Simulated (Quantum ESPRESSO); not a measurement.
Consider Cu3AsS4 (P-43m).

```cif
data_structure
_symmetry_space_group_name_H-M 'P 1'
_symmetry_Int_Tables_number 1
_cell_length_a 5.2592
_cell_length_b 5.2592
_cell_length_c 5.2592
_cell_angle_alpha 90.000
_cell_angle_beta 90.000
_cell_angle_gamma 90.000
_cell_volume 145.47
loop_
_atom_site_label
_atom_site_type_symbol
_atom_site_fract_x
_atom_site_fract_y
_atom_site_fract_z
_atom_site_occupancy
As1 As 0.00000 0.00000 0.00000 1
Cu2 Cu 0.50000 0.00000 0.50000 1
Cu3 Cu 0.50000 0.50000 0.00000 1
Cu4 Cu 0.00000 0.50000 0.50000 1
S5 S 0.25268 0.25268 0.25268 1
S6 S 0.74732 0.25268 0.74732 1
S7 S 0.74732 0.74732 0.25268 1
S8 S 0.25268 0.74732 0.74732 1
```

Absorber: atom 5, with 3 Cu at 2.27 Å and 1 As at 2.30 Å (tetrahedral, site symmetry 3m). Method: Quantum ESPRESSO XSpectra, PBEsol, excited-electron core hole (neutral cell), 16-atom cell with 7.4 Å between holes, 6×6×6 k points, dipole transitions, Lorentzian half width 0.3 eV up to 4 eV, rising linearly to 2.5 eV at 25 eV.

Where do the maxima of the S K edge fall?

Main maxima up to 24 eV above the zero (height): 0.1 eV (1.20), 2.5 eV (1.11), 5.0 eV (1.58), 7.5 eV (1.44) and 16.6 eV (1.02). A K edge sees empty p states on the absorber. The total-energy difference is 2479.22 eV. One term is added: -16.94 eV, since the hole is spin-paired here and a spin-polarised one costs that much less in the free atom (computed apart). The photon energy is then 2462.28 eV. The functional leaves an error in such absolute values: in the free atom PBEsol prices this hole 4.4 eV below PBE (computed apart), and PBE is itself good to a few eV.

The S K spectrum (energy from the energy zero of the input (xe0, at the border of filled and empty states); intensity scaled to a mean of 1 over the first 20 eV; the points at xe0, where the cut of filled states can leave a spike, are interpolated):

```tsv
E (eV)	intensity
-2.0	0.05
-1.5	0.07
-1.0	0.12
-0.5	0.28
0.0	0.95
0.5	0.71
1.0	0.42
1.5	0.72
2.0	0.93
2.5	1.10
3.0	0.81
3.5	0.63
4.0	0.89
4.5	1.39
5.0	1.57
5.5	1.42
6.0	1.26
6.5	1.28
7.0	1.39
7.5	1.44
8.0	1.36
8.5	1.23
9.0	1.11
9.5	0.99
10.0	0.91
10.5	0.86
11.0	0.83
11.5	0.81
12.0	0.80
12.5	0.81
13.0	0.84
13.5	0.88
14.0	0.92
14.5	0.96
15.0	0.98
15.5	1.00
16.0	1.01
16.5	1.02
17.0	1.01
17.5	1.00
18.0	0.97
18.5	0.94
19.0	0.91
19.5	0.88
20.0	0.86
20.5	0.85
21.0	0.83
21.5	0.82
22.0	0.82
22.5	0.81
23.0	0.81
23.5	0.82
24.0	0.83
24.5	0.83
25.0	0.84
25.5	0.85
26.0	0.85
26.5	0.86
27.0	0.88
27.5	0.90
28.0	0.92
28.5	0.94
29.0	0.97
29.5	0.99
30.0	1.00
30.5	1.01
31.0	1.01
31.5	1.01
32.0	0.99
```

The unit cell's mesh shows no gap over 0.35 eV. That is right for a metallic compound; for a small-gap or correlated insulator it would be the fault of the functional or of the assumed magnetic order, and the hole would be screened too well. The structure is a computed Materials Project entry and may be a hypothetical form.

Wall times of the underlying runs (PBEsol, Cu3AsS4, cutoff 45 Ry), on shared hosts:

| program | run | atoms | k-mesh | core hole | hardware | wall time |
| --- | --- | --- | --- | --- | --- | --- |
| Quantum ESPRESSO's pw.x | SCF | 8 | 5×5×5 | – | 4 MPI ranks of Intel Xeon 6975P-C (Granite Rapids) | 17 s |
| Quantum ESPRESSO's pw.x | SCF | 16 | 5×5×5 | XCH | 4 MPI ranks of Intel Xeon 6975P-C (Granite Rapids) | 96 s |
| Quantum ESPRESSO's xspectra.x | a stored spectrum broadened anew | 16 | 6×6×6 | XCH | 1 thread of Intel Xeon 6975P-C (Granite Rapids) | 2.6 s |

Each time is that of one step. Some steps read the files of earlier runs, which need not all be listed here.

[Banner, clock and machine lines of the logs are left out without a mark of their own.]

[Logs are printed without paths, hosts, clocks, repeated set-up lines and the standing remarks that a program may print on its own settings, such as how far it seeks lower states.]

[Hosts, paths, dates, database ids (printed as entryN), source tags and the programs' standing remarks are cut or masked in the printed files.]

[Lists of maxima count a maximum above −3 eV only where it reaches 4 % of the highest in the window and stands out from its surroundings by 2 % of it (1.5 % where it reaches 55 %); shoulders and weaker maxima are passed over, and of the rest the first, up to two pre-edge ones and the few strongest are named.]

[This study's Quantum ESPRESSO runs used version 7.5.]
